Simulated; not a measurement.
# Sn (Fd-3m, 2 atoms in the cell) under biaxial strain in the (111) plane

Wanted: the shifts of the zone-centre modes of Sn (Fd-3m, 2 atoms in the cell) with strain.

Program: an electronic-structure code. Level of theory: DFT PBEsol, scalar-relativistic, plane waves, PAW; PAW set soft_1. Results are calculated unless marked as measured.

The database entry behind the starting cell differs from later determinations by our own check (about 0.3 % short, nanocrystals), so it need not match the best structure at ambient conditions.

## 1. The structure

It takes space group Fd-3m (No. 227, cubic). Conventional cell: a = 6.467 Å, b = 6.467 Å, c = 6.467 Å, α = 90.00°, β = 90.00°, γ = 90.00°. Nearest to Sn lie 4 Sn at 2.80 Å.

Coordinates:

```cif
data_structure
_symmetry_space_group_name_H-M 'P 1'
_symmetry_Int_Tables_number 1
_cell_length_a 4.5726
_cell_length_b 4.5726
_cell_length_c 4.5726
_cell_angle_alpha 60.000
_cell_angle_beta 60.000
_cell_angle_gamma 60.000
_cell_volume 67.61
loop_
_atom_site_label
_atom_site_type_symbol
_atom_site_fract_x
_atom_site_fract_y
_atom_site_fract_z
_atom_site_occupancy
Sn1 Sn 0.50000 0.50000 0.50000 1
Sn2 Sn 0.75000 0.75000 0.75000 1
```

## 2. Bringing the structure to rest

The cell and atoms are relaxed, since residual forces and stress would shift the frequencies.

The input, input.yaml:

```yaml
crystal:
  lattice:
    - [0.0, 3.2333428, 3.2333428]
    - [3.2333428, 0.0, 3.2333428]
    - [3.2333428, 3.2333428, 0.0]
  atoms:
    - { symbol: Sn, position: [0.5, 0.5, 0.5] }
    - { symbol: Sn, position: [0.75, 0.75, 0.75] }
kpoints:
  mp_grid: { grid: [12, 12, 12] }
hamiltonian:
  xc: pbesol
  pseudopotentials: { kind: paw, paw: { folder: soft_1 }, xc_functional: pbe }
scf:
  occupations: { method: gaussian, width: 0.1 }
output:
  forces: true
  stress: true
  eigenvalues: true
  write_density: true
  write_potential: true
  elf: true
  volumetric_format: npy
relax:
  adjacent_minimum: "off"
  f_tol: 0.005
  max_steps: 80
  cell: { stress_tol: 0.05 }
```

On the command line:

```console
$ dft run input.yaml --threads 4 --pin off --max-ram 10240MiB --backend cpu --events-out ev --progress --plain --runs-dir out
```

Numbers of over 12 decimals in the logs are rounded to 6 here.

The log of the run:

```text
Engine: dft, x86_64-unknown-linux-gnu
Pseudopotentials: kind: paw
Pseudopotential: Sn, paw, valence charge 14, recommended cutoff 420 eV (normal), soft_1/Sn.paw
Functional definition: PBEsol
  exchange = pbesol_x
  correlation = pbesol_c
Crystal: 2 atoms, lattice volume = 67.606 Å³
Basis set: ecut = 420 eV, 1363 PW (Γ), exchange–correlation on 64×64×64 points (8 copies of the dense FFT grid, shifted against one another)
Bands: 18, of which v1, the nominal top of the filled ones, is band 14 counted from 1 (13 counted from 0)
Symmetry: 48 space group operations
Space group: Fd-3m (ITA 227), of the structure as read, at distance tolerance 4.1e-5 Å
k-points: 72 of 1728
Non-local potential: Sn, projectors of the file, l = 0: 2, l = 1: 2, l = 2: 2, l = 3: 1
PAW form: soft (Blöchl's): semilocal exchange-correlation on the pseudo side does not see the compensation charge
PAW frozen core: Sn, regenerated for the run's functional, and the local potential with it (the file was generated under x = pbe(κ = 0.804, μ = 0.219515), c = pbe(β = 0.066725))
PAW one-centre angular grid: Sn, 590 points (default); XC on 64 Gauss nodes
Initial density: superposition of atomic densities (chi_scale 0.1, normalization cell)
Initial wavefunctions: pseudopotential atomic-orbital guess
Functional: x = pbesol(κ = 0.804, μ = 0.123457), c = pbesol(β = 0.046)
SCF iter   1: F=—  HF=-11899.708603 eV  |F-HF|=—  |Δ(HF+E_count)|=         —  Δρ=2.22e-2  dr2=3.48e-1  ethr=3.10e-3  ⟨swp⟩=5.9  Hψ=7221  notcnv=0
preconditioner: auto → Kerker (q_TF=auto, 2.356 Å⁻¹)  [metal: Δε(μ)=0.090 eV  Ē_g=19.994 eV  σ=0.100 eV  W_gap=0.41  n_scr=14 (ndim 8)  ℏωp=23.9 eV  f_vac=0.003  D(μ)=0.16/eV (n_scr^D=0)]
SCF iter   2: F=—  HF=-11899.666667 eV  |F-HF|=—  |Δ(HF+E_count)|=   4.19e-2  Δρ=1.45e-2  dr2=1.67e-1  ethr=1.24e-3  ⟨swp⟩=2.0  Hψ=2087  notcnv=0
SCF iter   3: F=—  HF=-11899.633942 eV  |F-HF|=—  |Δ(HF+E_count)|=   3.27e-2  Δρ=2.69e-3  dr2=1.35e-2  ethr=5.95e-4  ⟨swp⟩=2.0  Hψ=1540  notcnv=0
SCF iter   4: F=—  HF=-11899.634484 eV  |F-HF|=—  |Δ(HF+E_count)|=   5.42e-4  Δρ=1.47e-3  dr2=2.79e-3  ethr=4.82e-5  ⟨swp⟩=2.0  Hψ=1545  notcnv=0
SCF iter   5: F=—  HF=-11899.635603 eV  |F-HF|=—  |Δ(HF+E_count)|=   1.12e-3  Δρ=2.94e-4  dr2=7.64e-5  ethr=9.97e-6  ⟨swp⟩=2.0  Hψ=1599  notcnv=0
SCF iter   6: F=—  HF=-11899.635682 eV  |F-HF|=—  |Δ(HF+E_count)|=   7.93e-5  Δρ=5.54e-5  dr2=1.40e-6  ethr=2.73e-7  ⟨swp⟩=2.3  Hψ=1799  notcnv=0
SCF iter   7: F=-11899.635688 eV  HF=-11899.635688 eV  |F-HF|=1.17e-7  |Δ(HF+E_count)|=   6.22e-6  Δρ=9.00e-6  dr2=3.43e-8  ethr=3.57e-10  ⟨swp⟩=10.2  Hψ=10259  notcnv=0
SCF 1 converged in 7 iterations: F = -11899.635688 eV  dr2 = 3.43e-8
  greatest PAW one-centre occupation: 0.991 electrons in one spin orbital (limit 2), on the Sn atom at site 1 (counted from 0), in its partial waves of l = 2
relax step   1: F+E_penalty+E_count = -11899.63568830 eV  Δ(F+E_penalty+E_count) = +0.000e0 eV  max|allowed force component| = 5.204e-18 eV/Å  Δτ_max = 0.0000 Å  P = +1.533 GPa  Ω = 67.606 Å³  (7 SCF iters, dr2 threshold 1.00e-7 eV, accepted)
Crystal: 2 atoms, lattice volume = 71.346 Å³
Basis set: ecut = 420 eV, 1411 PW (Γ), exchange–correlation on 64×64×64 points (8 copies of the dense FFT grid, shifted against one another)
Initial density: handed on by an earlier stage of this run
Initial wavefunctions: those handed on with the density
iter 1 solved again at ethr=7.34e-6 eV; its pass at ethr=3.10e-3 eV (dr2=2.05e-3 eV) is discarded
SCF iter   1: F=—  HF=-11899.642730 eV  |F-HF|=—  |Δ(HF+E_count)|=         —  Δρ=1.56e-3  dr2=2.12e-3  ethr=7.34e-6  ⟨swp⟩=2.9  Hψ=9207  notcnv=0
preconditioner: auto → Kerker (q_TF=auto, 2.334 Å⁻¹)  [metal: Δε(μ)=0.071 eV  Ē_g=19.933 eV  σ=0.100 eV  W_gap=0.37  n_scr=14 (ndim 8)  ℏωp=23.3 eV  f_vac=0.108  D(μ)=0.26/eV (n_scr^D=0)]
SCF iter   2: F=—  HF=-11899.642772 eV  |F-HF|=—  |Δ(HF+E_count)|=   4.19e-5  Δρ=1.05e-3  dr2=1.14e-3  ethr=7.34e-6  ⟨swp⟩=1.0  Hψ=1296  notcnv=0
SCF iter   3: F=—  HF=-11899.642864 eV  |F-HF|=—  |Δ(HF+E_count)|=   9.19e-5  Δρ=2.61e-4  dr2=1.24e-4  ethr=4.08e-6  ⟨swp⟩=1.0  Hψ=1296  notcnv=0
SCF iter   4: F=—  HF=-11899.642927 eV  |F-HF|=—  |Δ(HF+E_count)|=   6.36e-5  Δρ=1.40e-4  dr2=2.82e-5  ethr=4.43e-7  ⟨swp⟩=2.8  Hψ=2182  notcnv=0
SCF iter   5: F=—  HF=-11899.642946 eV  |F-HF|=—  |Δ(HF+E_count)|=   1.89e-5  Δρ=1.83e-5  dr2=3.05e-7  ethr=1.01e-7  ⟨swp⟩=2.9  Hψ=2257  notcnv=0
SCF iter   6: F=-11899.642947 eV  HF=-11899.642947 eV  |F-HF|=2.38e-8  |Δ(HF+E_count)|=   8.62e-7  Δρ=3.50e-6  dr2=7.35e-9  ethr=7.14e-10  ⟨swp⟩=12.0  Hψ=10073  notcnv=0
SCF 2 converged in 6 iterations: F = -11899.642947 eV  dr2 = 7.35e-9
relax step   2: F+E_penalty+E_count = -11899.64294718 eV  Δ(F+E_penalty+E_count) = -7.259e-3 eV  max|allowed force component| = 1.402e-17 eV/Å  Δτ_max = 0.0000 Å  P = -0.777 GPa  Ω = 71.346 Å³  energy of the carried Pulay correction = -1.593e-4 eV  (6 SCF iters, dr2 threshold 2.00e-7 eV, accepted)
Crystal: 2 atoms, lattice volume = 70.042 Å³
iter 1 solved again at ethr=8.37e-7 eV; its pass at ethr=3.10e-3 eV (dr2=2.34e-4 eV) is discarded
SCF iter   1: F=—  HF=-11899.646417 eV  |F-HF|=—  |Δ(HF+E_count)|=         —  Δρ=5.28e-4  dr2=2.38e-4  ethr=8.37e-7  ⟨swp⟩=2.4  Hψ=8242  notcnv=0
preconditioner: auto → none  [insulator: Δε(μ)=0.112 eV  Ē_g=19.988 eV  σ=0.100 eV  W_gap=0.54  n_scr=14 (ndim 8)  ℏωp=23.5 eV  f_vac=0.084  D(μ)=0.25/eV (n_scr^D=0)  ε∞_Penn≈2.4]
SCF iter   2: F=—  HF=-11899.646417 eV  |F-HF|=—  |Δ(HF+E_count)|=   6.84e-7  Δρ=2.48e-4  dr2=4.83e-5  ethr=8.37e-7  ⟨swp⟩=1.0  Hψ=1296  notcnv=0
SCF iter   3: F=—  HF=-11899.646430 eV  |F-HF|=—  |Δ(HF+E_count)|=   1.28e-5  Δρ=2.28e-5  dr2=3.08e-7  ethr=1.73e-7  ⟨swp⟩=2.0  Hψ=1584  notcnv=0
SCF iter   4: F=-11899.646430 eV  HF=-11899.646430 eV  |F-HF|=9.18e-9  |Δ(HF+E_count)|=   1.74e-7  Δρ=8.28e-6  dr2=4.01e-8  ethr=7.14e-10  ⟨swp⟩=11.6  Hψ=10215  notcnv=0
SCF 3 converged in 4 iterations: F = -11899.646430 eV  dr2 = 4.01e-8
relax step   3: F+E_penalty+E_count = -11899.64643027 eV  Δ(F+E_penalty+E_count) = -3.483e-3 eV  max|allowed force component| = 7.401e-17 eV/Å  Δτ_max = 0.0000 Å  P = -0.052 GPa  Ω = 70.042 Å³  energy of the carried Pulay correction = -1.047e-4 eV  (4 SCF iters, dr2 threshold 2.00e-7 eV, accepted)
[...]
relax step   4: F+E_penalty+E_count = -11899.64644876 eV  Δ(F+E_penalty+E_count) = -1.850e-5 eV  max|allowed force component| = 4.626e-17 eV/Å  Δτ_max = 0.0000 Å  P = +0.002 GPa  Ω = 69.950 Å³  energy of the carried Pulay correction = -1.009e-4 eV  (3 SCF iters, dr2 threshold 6.83e-9 eV, accepted)
Initial wavefunctions: pseudopotential atomic-orbital guess (no wavefunctions were taken with the density)
iter 1 solved again at ethr=2.27e-7 eV; its pass at ethr=3.10e-3 eV (dr2=6.35e-5 eV) is discarded
SCF iter   1: F=—  HF=-11899.646536 eV  |F-HF|=—  |Δ(HF+E_count)|=         —  Δρ=4.62e-5  dr2=6.69e-8  ethr=2.27e-7  ⟨swp⟩=4.0  Hψ=11105  notcnv=0
SCF iter   2: F=—  HF=-11899.646550 eV  |F-HF|=—  |Δ(HF+E_count)|=   1.45e-5  Δρ=2.28e-5  dr2=1.53e-8  ethr=2.39e-10  ⟨swp⟩=2.0  Hψ=2295  notcnv=0
SCF iter   3: F=—  HF=-11899.646554 eV  |F-HF|=—  |Δ(HF+E_count)|=   3.95e-6  Δρ=4.11e-6  dr2=5.12e-10  ethr=5.46e-11  ⟨swp⟩=2.3  Hψ=1569  notcnv=0
SCF iter   4: F=-11899.646554 eV  HF=-11899.646554 eV  |F-HF|=4.20e-10  |Δ(HF+E_count)|=   1.30e-7  Δρ=2.95e-7  dr2=1.06e-11  ethr=1.00e-12  ⟨swp⟩=5.4  Hψ=6899  notcnv=0
SCF 5 converged in 4 iterations: F = -11899.646554 eV  dr2 = 1.06e-11
relax step   5: F+E_penalty+E_count = -11899.64655419 eV  Δ(F+E_penalty+E_count) = -1.054e-4 eV  max|allowed force component| = 1.388e-17 eV/Å  Δτ_max = 0.0000 Å  P = +0.002 GPa  Ω = 69.950 Å³  stress off target by 2.28e-3 GPa  SCF on the basis re-selected at this cell (its energy is not comparable with the rows above)  (4 SCF iters)
basis re-selected at this cell: Δ(F+E_penalty+E_count) = -1.054e-4 eV, ΔP = +0.000 GPa vs the last step (what re-selecting the basis moved, of the pressure what is left beyond the Pulay correction that the steps carried, after the strain that the cell walked since its last selection, with what the two solves' SCF thresholds leave and, on support functions, any second-order correction that the steps lacked; it is no m [...]
SCF converged after 4 iterations
Free energy (F): -11899.646554 eV
Harris-Foulkes:  -11899.646554 eV  (|F-HF|=4.20e-10)
Internal energy: -11899.645310 eV  (E = F + TS)
E sigma→0 (E₀):  -11899.645932 eV
Entropy (-TS):   -0.001244 eV (-0.622 meV/atom)
Fermi energy:    7.414299 eV
--- Per-component energies (eV) ---
  E_band       = -256.825783
  E_kinetic    = 336.748438
  E_local      = -2650.997847  (includes V_loc(G=0)·N_el)
  E_nonlocal   = 293.806630
  E_hartree    = 1286.219546
  E_xc         = -248.908417
  E_vxc        = -160.233592  (∫ρ·V_xc dr)
  E_paw        = -8592.620806  (= ΣΔE_a)
  E_vpaw       = -648.589008  (= ΣTr[D̂ρ^β])
  E_aug_tail   = 0.000579  (compensation charges beyond the density's cutoff)
  E_ewald      = -2324.463112
  E_core_change = 0.569679  (= ΣΔE_core)
  E_smearing   = -0.001244  (= −TS)
  E_closure    = -0.000000  (closes the sum)
  Σ components = -11899.646554   (vs F -11899.646554, Δ=0.00e0)
--- Forces (eV/Å), atoms counted from 1 ---
  atom   1  Sn    -0.00000000     0.00000000    -0.00000000
  atom   2  Sn     0.00000000    -0.00000000     0.00000000
  max |Σ_I F_I| component: 9.25e-18 eV/Å
--- Stress (GPa, compression-positive) ---
        0.002284       0.000000       0.000000
       -0.000000       0.002284       0.000000
        0.000000      -0.000000       0.002284
  P = ⅓ Tr σ = 0.0023 GPa (0.023 kbar)
--- Band table (eV; the first three rows and the last of 72) ---
  k-point 0: bands = [... 10 lower, -3.0429, 6.5756, 7.5195, 7.5195, 7.5195, 9.5780, 9.5780, 9.5780]
  k-point 1: bands = [... 10 lower, -2.9771, 5.7844, 7.3828, 7.3828, 7.8717, 9.7540, 9.7540, 9.8450]
  k-point 2: bands = [... 10 lower, -2.7824, 4.5799, 7.0900, 7.0900, 7.8920, 10.1284, 10.1284, 10.6808]
  k-point 71: bands = [... 10 lower, 0.0332, 0.0332, 4.4687, 4.4687, 10.7570, 10.7570, 11.4022, 11.4022]
--- Relaxed structure (4 steps of the walk, 4 accepted, 1 SCFs on fresh bases) ---
  F+E_penalty+E_count = -11899.64655419 eV   max|allowed force component| = 1.388e-17 eV/Å   (the final SCF, on the basis selected at the relaxed cell)
  cell:  # Å, volume = 69.9500 Å³
    - [0, 3.270287, 3.270287]
    - [3.270287, 0, 3.270287]
    - [3.270287, 3.270287, 0]
  atoms:
    - { symbol: Sn, position: [0.5, 0.5, 0.5] }
    - { symbol: Sn, position: [0.750000, 0.750000, 0.750000] }
```

It took 3.1 s on 4 threads of INTEL XEON PLATINUM 8581C at 2.30GHz (Emerald Rapids), shared host; peak memory 0.45 GiB; 11 s of CPU time.

Relaxation path:

| step | energy less that of the first step (eV) | largest force component (eV/Å) | pressure (GPa) | volume (Å³) |
| --- | --- | --- | --- | --- |
| 1 | 0.0000 | 0.0000 | 1.53 | 67.61 |
| 2 | -0.0073 | 0.0000 | -0.78 | 71.35 |
| 3 | -0.0107 | 0.0000 | -0.05 | 70.04 |
| 4 | -0.0108 | 0.0000 | 0.00 | 69.95 |
| 5* | -0.0109 | 0.0000 | 0.00 | 69.95 |

Relaxation steps marked * repeat the geometry before them on a plane-wave basis chosen anew for their cell, so energy and pressure can jump there.

The run keeps the 48 symmetry operations that it works with, so distortions that break them were not tested.

| conventional cell, symmetrised | before | after | change |
| --- | --- | --- | --- |
| a (Å) | 6.467 | 6.541 | +1.1 % |
| b (Å) | 6.467 | 6.541 | +1.1 % |
| c (Å) | 6.467 | 6.541 | +1.1 % |
| volume (Å³/atom) | 33.80 | 34.98 | +3.5 % |

Final coordinates:

```cif
data_structure
_symmetry_space_group_name_H-M 'P 1'
_symmetry_Int_Tables_number 1
_cell_length_a 4.6249
_cell_length_b 4.6249
_cell_length_c 4.6249
_cell_angle_alpha 60.000
_cell_angle_beta 60.000
_cell_angle_gamma 60.000
_cell_volume 69.95
loop_
_atom_site_label
_atom_site_type_symbol
_atom_site_fract_x
_atom_site_fract_y
_atom_site_fract_z
_atom_site_occupancy
Sn1 Sn 0.50000 0.50000 0.50000 1
Sn2 Sn 0.75000 0.75000 0.75000 1
```

Numbers from this step:

```
pressure          : 0.002284 GPa
volume per atom   : 34.98 Å³
gap on the k-mesh : 0 eV
```

Valence density in the ac plane of a cell with a along [110], b along [-110] and c along [001] of the cube at fractional y = 0.000, with atoms of Sn within 0.2 Å of it. It is the smooth field of the valence electrons, not physical close to the nuclei.

Values in units of 1e0 e/Å³, 10 rows by 16 columns, each cell a mean:
```
5.9 1.2 0.1 0.1 0.0 0.1 0.6 4.5 5.9 1.2 0.1 0.1 0.0 0.1 0.6 4.5
0.5 0.2 0.1 0.0 0.0 0.0 0.1 0.4 0.5 0.2 0.1 0.0 0.0 0.0 0.1 0.4
0.1 0.1 0.0 0.0 0.0 0.0 0.0 0.1 0.1 0.1 0.0 0.0 0.0 0.0 0.0 0.1
0.0 0.0 0.0 0.0 0.0 0.0 0.0 0.0 0.0 0.0 0.0 0.0 0.0 0.0 0.0 0.0
0.0 0.0 0.0 0.1 0.1 0.0 0.0 0.0 0.0 0.0 0.0 0.1 0.1 0.0 0.0 0.0
0.0 0.0 0.1 0.2 0.3 0.1 0.0 0.0 0.0 0.0 0.1 0.2 0.3 0.1 0.0 0.0
0.0 0.1 0.4 2.8 3.7 0.8 0.1 0.0 0.0 0.1 0.4 2.8 3.7 0.8 0.1 0.0
0.1 0.2 0.9 6.9 9.1 1.8 0.2 0.1 0.1 0.2 0.9 6.9 9.1 1.8 0.2 0.1
1.0 0.4 0.4 1.6 2.1 0.6 0.4 0.8 1.0 0.4 0.4 1.6 2.1 0.6 0.4 0.8
7.9 1.6 0.3 0.2 0.2 0.2 0.8 6.0 7.9 1.6 0.3 0.2 0.2 0.2 0.8 6.0
```
Columns run along a (9.2 Å), rows up along c (6.5 Å), edges of the conventional cell, whose origin can differ from the input's. Atoms in or near the plane, at fractional coordinates: Sn at (0.00, 0.00), Sn at (0.50, 0.00), Sn at (0.25, 0.25), Sn at (0.75, 0.25).

ELF in the ac plane of a cell with a along [110], b along [-110] and c along [001] of the cube at fractional y = 0.000, with atoms of Sn within 0.2 Å of it. It is the smooth field of the valence electrons, not physical close to the nuclei.

Ten even steps from '0' (0.00) to '9' (0.58), each cell a mean:
```
01466534665200146653466520
24564211355422456421135542
55653100245555565310024555
66531000024666653100002466
54210000012345421000001234
21100000000112110000000011
00000000000000000000000000
00001121100000000112110000
00012444320000001244432000
00135666542000013566654200
01356555554100135655555410
12465423455311246542345531
34664100356543466410035654
67864000258866786400025886
67985201379866798520137986
45797544699644579754469964
12589766897311258976689731
00478767885200047876788520
```
Columns run along a (9.2 Å), rows up along c (6.5 Å), edges of the conventional cell, whose origin can differ from the input's. Atoms in or near the plane, at fractional coordinates: Sn at (0.00, 0.00), Sn at (0.50, 0.00), Sn at (0.25, 0.25), Sn at (0.75, 0.25).

Electrostatic potential energy in the ac plane of a cell with a along [110], b along [-110] and c along [001] of the cube at fractional y = 0.000, with atoms of Sn within 0.2 Å of it. With pseudopotentials it is smooth inside the atoms' cores, unlike the true potential.

Values in eV, 10 rows by 16 columns, each cell a mean:
```
 -5 -13   7  10  10   8  -7 -11  -5 -13   7  10  10   8  -7 -11
 -5   4   9  11  11  10   6  -3  -5   4   9  11  11  10   6  -3
  9  10  11  11  11  11  10  10   9  10  11  11  11  11  10  10
 11  11  11  11  11  11  11  11  11  11  11  11  11  11  11  11
 11  11  11  10  10  11  11  11  11  11  11  10  10  11  11  11
 11  10   8   3   2   7  10  11  11  10   8   3   2   7  10  11
 11   9  -3 -15 -13 -10   7  10  11   9  -3 -15 -13 -10   7  10
  8   7 -11   0   8 -16   5   8   8   7 -11   0   8 -16   5   8
-12  -1   0 -15 -15  -5   2 -10 -12  -1   0 -15 -15  -5   2 -10
  3 -15   5   6   6   6 -10  -5   3 -15   5   6   6   6 -10  -5
```
Columns run along a (9.2 Å; values clipped at the 3rd and 97th percentile), rows up along c (6.5 Å), edges of the conventional cell, whose origin can differ from the input's. Atoms in or near the plane, at fractional coordinates: Sn at (0.00, 0.00), Sn at (0.50, 0.00), Sn at (0.25, 0.25), Sn at (0.75, 0.25).

In this step the volume went from 33.80 to 34.98 Å³/atom.

## 3. Tight relaxation

At this level the gap closes at Γ, and partly filled states there would soften the modes. So, after a tight relaxation on a Γ-centred mesh that is not shown, the volume is relaxed again on 12×12×12 points shifted off Γ, the mesh of all runs that follow.

The input, input.yaml:

```yaml
crystal:
  lattice:
    - [0.0, 3.2702873219, 3.2702873219]
    - [3.2702873219, 0.0, 3.2702873219]
    - [3.2702873219, 3.2702873219, 0.0]
  atoms:
    - { symbol: Sn, position: [0.5, 0.5, 0.5] }
    - { symbol: Sn, position: [0.75, 0.75, 0.75] }
kpoints:
  mp_grid: { grid: [12, 12, 12], shift: [0.5, 0.5, 0.5] }
hamiltonian:
  xc: pbesol
  pseudopotentials: { kind: paw, paw: { folder: soft_1 }, xc_functional: pbe }
scf:
  occupations: { method: gaussian, width: 0.015 }
output:
  forces: true
  stress: true
  eigenvalues: true
relax:
  adjacent_minimum: "off"
  f_tol: 0.001
  max_steps: 60
  cell: { stress_tol: 0.01, fix: [shape] }
```

The log of the run:

```text
[...]
k-point 181: bands = [... 10 lower, -1.4051, 1.2083, 5.6985, 6.2694, 7.9788, 10.5326, 10.8371, 13.2647]
--- Relaxed structure (3 steps of the walk, 2 accepted, 1 SCFs on fresh bases) ---
[...]
cell:  # Å, volume = 69.9102 Å³
    - [0, 3.269667, 3.269667]
    - [3.269667, 0, 3.269667]
    - [3.269667, 3.269667, 0]
  atoms:
    - { symbol: Sn, position: [0.499938, 0.499938, 0.499938] }
    - { symbol: Sn, position: [0.750062, 0.750062, 0.750062] }
[key lines of the parts left out:]
SCF converged after 4 iterations
Free energy (F): -11899.646822 eV
Fermi energy:    7.457786 eV
P = ⅓ Tr σ = -0.0020 GPa (-0.020 kbar)
```

It took 5.9 s on 4 threads; peak memory 0.55 GiB.

Little changed from the start: no atom moved by 0.005 Å and no cell edge by 0.1 %.

This step gave:

- pressure: -0.001969 GPa
- volume per atom: 34.96 Å³

The largest force component left is 0.13 meV/Å and the pressure is -0.002 GPa, within the tolerances set. The cell now holds 34.96 Å³/atom.

(Continued in part 2 of 2.)

[Logs are printed without paths, hosts, clocks, repeated set-up lines and the standing remarks that a program may print on its own settings, such as how far it seeks lower states.]

[Hosts, paths, dates, database ids (printed as entryN), source tags and the programs' standing remarks are cut or masked in the printed files.]
